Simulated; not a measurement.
# Bands by layer and vacuum level of monolayer T-CdI2, part 3 of 4

Aim: the bands that angle-resolved photoemission would see on monolayer T-CdI2, and the vacuum level.

DFT, PBEsol, plane-wave PAW, default files, scalar-relativistic (the session's first sound run).

So far, gap on the k-mesh (eV): step 2 (relaxation) 2.57; step 3 (layer-resolved bands, DOS and potential) 2.57.

## Step 4: With spin–orbit coupling

This step: DFT, PBEsol, plane-wave PAW, default files, with spin-orbit coupling.

Spin–orbit coupling splits and shifts levels of heavy atoms, so the bands are solved again with spinors.

input.yaml

```yaml
crystal:
  lattice:
    - [4.3463284613, 3.0e-10, 0.0]
    - [-2.1731642309, 3.7640308606, 0.0]
    - [0.0, 0.0, 18.4438929012]
  atoms:
    - { symbol: I, position: [0.3333333333, 0.6666666667, 0.5890638385] }
    - { symbol: Cd, position: [0.0, 0.0, 0.4999910077] }
    - { symbol: I, position: [0.6666666667, 0.3333333333, 0.4109258108] }
kpoints:
  mp_grid: { grid: [6, 6, 1] }
  band_path:
    path:
      - [0.3333333333333, 0.3333333333333, 0.0]
      - [0.0, 0.0, 0.0]
      - [0.5, 0.0, 0.0]
      - [0.3333333333333, 0.3333333333333, 0.0]
    npoints: 20
scf:
  occupations: { method: fermi_dirac, width: 0.02 }
  n_extra_bands: 16
hamiltonian:
  xc: pbesol
  pseudopotentials: { kind: paw_fr }
output:
  forces: true
  write_potential: true
  volumetric_format: []
  fatbands: true
magnetization:
  noncollinear: true
  spin_orbit: true
```

Command:

```bash
dft run input.yaml --threads 2 --pin off --max-ram 4096MiB --backend cpu --events-out ev --progress --plain --runs-dir out
```

Numbers of over 12 decimals in the logs are rounded to 6 here.

Log:

```text
[...]
non-collinear run that drives no moment, with spin-orbit: no starting moment large enough to seed its density (crystal.atoms[].spin), no starting occupations that ask for one, no magnetisation constraint and no magnetic field, so the semilocal B_xc is pinned to zero
Crystal: 3 atoms, lattice volume = 301.737 Å³
Basis set: ecut = 420 eV, 5935 PW (Γ), exchange–correlation on 60×60×250 points (8 copies of the dense FFT grid, shifted against one another)
Bands: 70, of which v1, the nominal top of the filled ones, is band 54 counted from 1 (53 counted from 0)
Symmetry: 12 space group operations + 12 with time reversal
[...]
k-points: 7 of 36
Projection manifold: j_resolved (fully-relativistic pseudo-atomic orbitals)
[...]
SCF iter   1: F=—  HF=-23059.209910 eV  |F-HF|=—  |Δ(HF+E_count)|=         —  Δρ=1.18e-2  dr2=1.05e0  dr2_m=0.00e0 (ungated)  ethr=2.03e-3  |M|=0.00e0 ∫|m|=0.00e0 μB  |m|>n=0.0e0 m-floor=0.0e0 τ_xc=0.0e0  β_m=0.30  ⟨swp⟩=3.3  Hψ=1879  notcnv=0
[...]
spin=Noncollinear: Resta preconditioning applied to the charge; magnetization (m_x, m_y, m_z) channels mix plain (no charge-response kernel on spin).
SCF iter   2: F=—  HF=-23058.944404 eV  |F-HF|=—  |Δ(HF+E_count)|=   2.66e-1  Δρ=7.04e-3  dr2=2.65e-1  dr2_m=0.00e0 (ungated)  ethr=1.94e-3  |M|=0.00e0 ∫|m|=0.00e0 μB  |m|>n=0.0e0 m-floor=0.0e0 τ_xc=0.0e0  β_m=0.44  ⟨swp⟩=3.3  Hψ=365  notcnv=0
[...]
SCF iter   8: F=-23058.864521 eV  HF=-23058.864521 eV  |F-HF|=6.75e-9  |Δ(HF+E_count)|=   1.14e-7  Δρ=1.22e-6  dr2=4.01e-9  dr2_m=0.00e0 (ungated)  ethr=1.85e-10  |M|=0.00e0 ∫|m|=0.00e0 μB  |m|>n=0.0e0 m-floor=0.0e0 τ_xc=0.0e0  ⟨swp⟩=18.1  Hψ=1992  notcnv=0
SCF 1 converged in 8 iterations: F = -23058.864521 eV  dr2 = 4.01e-9
[...]
SCF converged after 8 iterations
Magnetization: |M| = 0.0000 μB,  M = (+0.0000, +0.0000, +0.0000) μB
Absolute magnetization: 0.0000 μB (∫|m|)
  site 0: m = (+0.0000, +0.0000, +0.0000) μB, |m| = 0.0000 μB  (R = 1.24 Å)
  site 1: m = (+0.0000, +0.0000, +0.0000) μB, |m| = 0.0000 μB  (R = 1.24 Å)
  site 2: m = (+0.0000, +0.0000, +0.0000) μB, |m| = 0.0000 μB  (R = 1.24 Å)
Free energy (F): -23058.864521 eV
[...]
Internal energy: -23058.864521 eV  (E = F + TS)
E sigma→0 (E₀):  -23058.864521 eV
Fermi energy:    -0.634757 eV
[...]
--- Forces (eV/Å), atoms counted from 1 ---
  atom   1  I      0.00000000     0.00000000     0.02791089
  atom   2  Cd     0.00000000    -0.00000000     0.00000000
  atom   3  I      0.00000000     0.00000000    -0.02791089
  max |Σ_I F_I| component: 1.04e-17 eV/Å
--- Band table (eV; the first three rows and the last of 7) ---
  k-point 0: bands = [... 50 lower, -2.0304, -2.0304, -1.7719, -1.7719, 0.7561, 0.7561, 2.2830, 2.2830, ... 12 higher]
  k-point 1: bands = [... 50 lower, -2.3796, -2.3796, -1.9248, -1.9248, 1.2472, 1.2472, 2.9402, 2.9402, ... 12 higher]
  k-point 2: bands = [... 50 lower, -2.5710, -2.5710, -1.9299, -1.9299, 0.8720, 0.8720, 3.1528, 3.1528, ... 12 higher]
  k-point 6: bands = [... 50 lower, -2.5119, -2.5119, -2.3307, -2.3307, 1.2435, 1.2435, 4.3464, 4.3464, ... 12 higher]
```

Run time: 2.8 min. Hardware: 2 threads of Arm Neoverse V2, shared host; peak memory 1.6 GiB; 5.6 min of CPU time.

This step gave:

- free energy: -23058.8645 eV
- Fermi energy: -0.6348 eV
- gap on the k-mesh: 2.296 eV
- gap on the path: 2.296 eV
- least direct gap on the path: 2.461 eV
- valence top on path: 0 eV
- ionisation potential, upper face: 6.181 eV
- upper vacuum level less the lowest empty level (Kohn–Sham affinity): 3.885 eV
- ionisation potential, lower face: 6.181 eV

Electronic bands along the path, in eV, zero at the valence-band maximum; v1 is the highest filled band, c1 the lowest empty one:

```tsv
point	v4	v3	v2	v1	c1	c2
K	-0.74	-0.74	-0.56	-0.56	3.02	3.02
halfway	-0.70	-0.70	-0.32	-0.32	3.09	3.09
Γ	-0.26	-0.26	0.00	0.00	2.53	2.53
halfway	-0.74	-0.74	-0.16	-0.16	2.94	2.94
M	-0.87	-0.87	-0.17	-0.17	2.30	2.30
halfway	-0.82	-0.82	-0.38	-0.38	2.74	2.74
K	-0.74	-0.74	-0.56	-0.56	3.02	3.02
```

Side by side:

```tsv
quantity	this run	base run	difference
ionisation potential, upper face (eV)	6.181	6.4932	-0.312
upper vacuum level less the lowest empty level (Kohn–Sham affinity) (eV)	3.8849	3.9204	-0.0355
gap on the k-mesh (eV)	2.2961	2.5728	-0.277
```

The two runs differ clearly in the gap on the k-mesh: 2.30 eV against 2.57 eV.

## Step 5: Before relaxation

This step: DFT, PBEsol, plane-wave PAW, default files, scalar-relativistic.

The unrelaxed cell shows how much of the result comes from relaxation.

input.yaml

```yaml
crystal:
  lattice:
    - [4.346328461, 0.0, 0.0]
    - [-2.173164231, 3.764030861, 0.0]
    - [0.0, 0.0, 18.4438929012]
  atoms:
    - { symbol: I, position: [0.333333333, 0.666666667, 0.593361334] }
    - { symbol: Cd, position: [0.0, 0.0, 0.499980657] }
    - { symbol: I, position: [0.666666667, 0.333333333, 0.406638666] }
kpoints:
  mp_grid: { grid: [6, 6, 1] }
scf:
  occupations: { method: fermi_dirac, width: 0.02 }
  n_extra_bands: 8
hamiltonian:
  xc: pbesol
  pseudopotentials: { kind: paw }
output:
  forces: true
  write_potential: true
  volumetric_format: []
  efg: { contact_densities: true }
  dos:
    projected: true
    de: 0.05
    e_range: [-30, 12]
    method: { smearing: { sigma: 0.12, scheme: gaussian } }
  eigenstates:
    kpoints:
      - [0.33333333, 0.33333333, 0.0]
      - [0.31666667, 0.31666667, 0.0]
      - [0.3, 0.3, 0.0]
      - [0.28333333, 0.28333333, 0.0]
      - [0.26666667, 0.26666667, 0.0]
      - [0.25, 0.25, 0.0]
      # [... 40 more points ...]
      - [0.36666667, 0.26666667, 0.0]
      - [0.35, 0.3, 0.0]
    e_range: [-8.0, 6.0]
    unfold:
      supercell_matrix: [[1, 0, 0], [0, 1, 0], [0, 0, 1]]
      layers:
        axis: 3
        edges: [0.189765, 0.429974, 0.45331, 0.54669, 0.570026, 0.810235]
```

Log:

```text
[...]
Crystal: 3 atoms, lattice volume = 301.737 Å³
Basis set: ecut = 420 eV, 5935 PW (Γ), exchange–correlation on 60×60×250 points (8 copies of the dense FFT grid, shifted against one another)
Bands: 35, of which v1, the nominal top of the filled ones, is band 27 counted from 1 (26 counted from 0)
Symmetry: 6 space group operations
[...]
k-points: 7 of 36 (time reversal used)
[...]
SCF iter   1: F=—  HF=-23050.244367 eV  |F-HF|=—  |Δ(HF+E_count)|=         —  Δρ=2.00e-3  dr2=1.93e-2  ethr=1.77e-3  ⟨swp⟩=12.0  Hψ=1328  notcnv=0
[...]
SCF iter   7: F=-23050.239578 eV  HF=-23050.239578 eV  |F-HF|=1.38e-8  |Δ(HF+E_count)|=   3.35e-7  Δρ=1.36e-6  dr2=2.68e-8  ethr=1.77e-10  ⟨swp⟩=12.7  Hψ=1655  notcnv=0
SCF 1 converged in 7 iterations: F = -23050.239578 eV  dr2 = 2.68e-8
[...]
WARN: The input density's exchange-correlation potential varies sharply where the density is thin. Do not read a vacuum level from v_tot or v_xc, or from such a field of the output density. On a cell that repeats whose density bears no net charge and no dipole along the vacuum's axis use v_es (v_loc + v_h of the components); under efield.dipole_correction with no amplitude use v_es + v_field, which holds any external [...]
SCF converged after 7 iterations
[...]
Free energy (F): -23050.239578 eV
[...]
Internal energy: -23050.239578 eV  (E = F + TS)
E sigma→0 (E₀):  -23050.239578 eV
Fermi energy:    -0.836255 eV
[...]
--- Forces (eV/Å), atoms counted from 1 ---
  atom   1  I     -0.00000000    -0.00000000    -0.33870614
  atom   2  Cd     0.00000000    -0.00000000     0.00192141
  atom   3  I      0.00000000     0.00000000     0.33678079
  max |Σ_I F_I| component: 3.94e-6 eV/Å
[...]
atom   1  I  V_zz =    -8.119147   η = 0.0000   by run symmetry: allowed
            electrostatic potential = -8878.984451 V   contact ρ = 1601687.974838 e/Å³
  atom   2  Cd V_zz =    +0.319722   η = 0.0000   by run symmetry: allowed
            electrostatic potential = -7694.650156 V   contact ρ = 1034360.906565 e/Å³
  atom   3  I  V_zz =    -8.148460   η = 0.0000   by run symmetry: allowed
            electrostatic potential = -8878.984037 V   contact ρ = 1601687.968330 e/Å³
--- Band table (eV; the first three rows and the last of 7) ---
  k-point 0: bands = [... 23 lower, -2.3129, -2.3129, -2.0664, -2.0664, 0.6371, 2.3487, 4.0564, 4.1464, ... 4 higher]
  k-point 1: bands = [... 23 lower, -2.6774, -2.6278, -2.6076, -2.0623, 1.1020, 3.0029, 3.7101, 4.2922, ... 4 higher]
  k-point 2: bands = [... 23 lower, -3.3306, -3.0854, -2.4536, -2.1611, 0.7365, 3.0982, 4.2474, 4.8446, ... 4 higher]
  k-point 6: bands = [... 23 lower, -4.1716, -3.8525, -2.5326, -2.5320, 0.9893, 4.1199, 4.1207, 5.4413, ... 4 higher]
```

It took 23 s on 2 threads; peak memory 0.65 GiB.

This step gave:

```yaml
free_energy: -23050.2396 eV
fermi_energy: -0.8363 eV
symmetry_operations: 6
gap_on_the_k_mesh: 2.433 eV
share_of_occupied_states_in_no_projected_shell: 0.0091 of the occupied states in the window
ionisation_potential_upper_face: 6.472 eV
upper_vacuum_level_less_the_lowest_empty_level_kohn_sham_affinity: 4.038 eV
ionisation_potential_lower_face: 6.472 eV
```

A(k,E), total over k along the path and E. Zero: valence-band maximum.

Ten even steps from '0' (0.0 eV⁻¹) to '9' (5.2 eV⁻¹), each cell a mean:
```
544444433369997433222222113555
000001245320001211111100121000
000000000220002222111222100000
000000000002220000000000000000
000000000000000000000000000000
222222222220001222210000001222
000000000002221000012222221000
000000000000000000000000000000
000000000000000000000000000000
000000000000000000000000000000
000000001234443222111111000000
544444567798889864444444555545
011343225521112345543333211110
233333441000000012212233344432
655432100000000000122100011456
000000001111111110000122221100
222222221111111112222222222222
000000000000000000000001100000
000000000000000000000000000000
000000000000000000000000000000
000000000000000000000000000000
000000000000000000000000000000
```
Columns: k along the path (Å⁻¹) from 0 to 2.28; rows upwards: E (eV) from -6.47 to 6.31.

Peaks of A(k,E) at the labelled points: for each region the eleven nearest the zero at most, each over 6 % of that point's highest, and the highest may be left out; weight and spread sum the levels within three half widths or 0.3 eV, so near peaks share levels. Peaks of the spectral function, the first 40 of 59 rows:

```tsv
point	weight on	E (eV)	A (1/eV)	weight near the peak	rms spread of levels (eV)
K	total	-3.43	3.231	1	0
K	total	-2.11	6.676	2	0.001
K	total	-1.79	3.809	1	0
K	total	-0.47	6.406	2	0
K	total	3.05	3.189	1	0
K	total	6.19	6.365	2	0
K	top	-3.43	0.712	0.219	0
K	top	-2.11	1.922	0.57	0
K	top	-1.79	1.338	0.364	0
K	top	-0.47	2.061	0.644	0
K	top	3.05	0.837	0.262	0
K	top	6.19	1.476	0.464	0
K	middle	-3.43	1.143	0.356	0
K	middle	-2.11	1.751	0.54	0.001
K	middle	-1.81	0.446	0.625	0.11
K	middle	-0.47	1.307	0.408	0
K	middle	3.05	1.192	0.374	0
K	middle	6.19	2.777	0.873	0
Γ	total	-3.07	3.197	1	0
Γ	total	-0.65	3.709	1	0
Γ	total	-0.25	7.435	4	0.123
Γ	total	-0.01	7.358	4	0.123
Γ	total	2.71	3.21	1	0
Γ	total	4.41	3.234	1	0
Γ	total	6.21	11.36	4	0.039
Γ	top	-3.07	0.732	0.228	0
Γ	top	-0.65	1.138	0.299	0
Γ	top	-0.25	2.643	1.437	0.123
Γ	top	-0.01	2.653	1.437	0.123
Γ	top	2.71	0.702	0.218	0
Γ	top	4.41	0.887	0.275	0
Γ	top	6.21	2.568	0.911	0.04
Γ	middle	-3.07	1.346	0.423	0
Γ	middle	-0.65	0.762	0.22	0
Γ	middle	-0.25	0.818	0.454	0.123
Γ	middle	-0.01	0.894	0.454	0.123
Γ	middle	2.71	1.094	0.343	0
Γ	middle	4.41	0.708	0.218	0
Γ	middle	6.21	3.373	1.078	0.018
M	total	-3.55	3.228	1	0
```

This run's widths, added to any smearing of the DOS itself: Gaussian 0.1 eV, Lorentzian 0.1 eV plus 0.08 an eV of depth. Table of intensity by binding energy, zero at the valence-band maximum; values in % of the maximum within 13 eV:

```tsv
binding energy (eV)	21.2 eV	150 eV	1486.7 eV	5414.7 eV
-1.0	1.23	0.737	0.537	1.42
-0.5	2.94	1.45	1.02	3.00
0.0	41.8	17.0	11.5	38.2
0.5	99.2	39.9	26.6	90.2
1.0	36.6	14.8	9.84	33.7
1.5	43.3	17.5	11.6	39.8
2.0	23.9	10.1	6.76	22.5
2.5	20.8	9.26	6.14	20.4
3.0	14.3	9.19	5.56	19.1
3.5	16.8	11.3	6.80	23.3
4.0	3.14	3.17	2.33	5.43
4.5	1.20	2.52	2.16	3.44
5.0	0.681	3.10	2.86	3.70
5.5	0.454	4.70	4.49	5.17
6.0	0.329	8.74	8.55	9.16
6.5	-	22.5	22.3	22.9
7.0	-	81.5	81.4	81.6
7.5	-	64.3	64.2	64.5
8.0	-	18.3	18.0	19.0
8.5	-	8.14	7.61	9.09
9.0	-	5.21	4.42	6.60
9.5	-	4.56	3.29	6.78
10.0	-	5.62	3.29	9.66
10.5	-	10.2	4.94	19.2
11.0	-	23.1	10.2	45.4
11.5	-	23.1	10.0	45.7
12.0	-	10.3	4.62	20.2
12.5	-	4.74	2.24	9.08
13.0	-	2.67	1.34	5.00
```

Maxima picked by a test of local sharpness, so broad peaks and shoulders can be missing; peaks within 0.45 eV of a curve's cut are left out. Valence peaks, by row:

```tsv
photon energy (eV)	binding energy (eV)	height (% of the maximum within 13 eV)	main shell	its share (%)
21.2	3.324	19.78	I 5p	99.1
21.2	2.274	29.3	I 5p	99.38
21.2	1.624	43.04	I 5p	99.38
21.2	1.274	56.39	I 5p	99.49
21.2	0.4739	100	I 5p	99.11
150	11.22	27.15	I 5s	93.85
150	7.174	100	Cd 4d	98.11
150	3.324	13.16	I 5p	57.43
150	2.274	12.39	I 5p	90.61
150	1.274	22.61	I 5p	95.62
150	0.4739	40.23	I 5p	94.95
1487	11.22	11.81	I 5s	87.24
1487	7.174	100	Cd 4d	99.06
1487	3.324	7.785	I 5p	63.44
1487	2.274	8.236	I 5p	89.03
1487	1.274	14.92	I 5p	94.66
1487	0.4739	26.85	I 5p	92.9
5415	11.22	53.7	I 5s	96.33
5415	7.174	100	Cd 4d	95.96
5415	3.324	27.4	I 5p	64.03
5415	2.274	27.66	I 5p	94.16
5415	1.624	39.67	I 5p	96.43
5415	1.274	51.54	I 5p	97.35
5415	0.4739	90.88	I 5p	97.52
```

[end of part 3 of 4]

[Logs are printed without paths, hosts, clocks, repeated set-up lines and the standing remarks that a program may print on its own settings, such as how far it seeks lower states.]

[Hosts, paths, dates, database ids (printed as entryN), source tags and the programs' standing remarks are cut or masked in the printed files.]

[Maps of the electrostatic potential energy from the program leave out the sawtooth potential of an applied field or a dipole correction, so their vacuum need not be flat; work functions include it.]
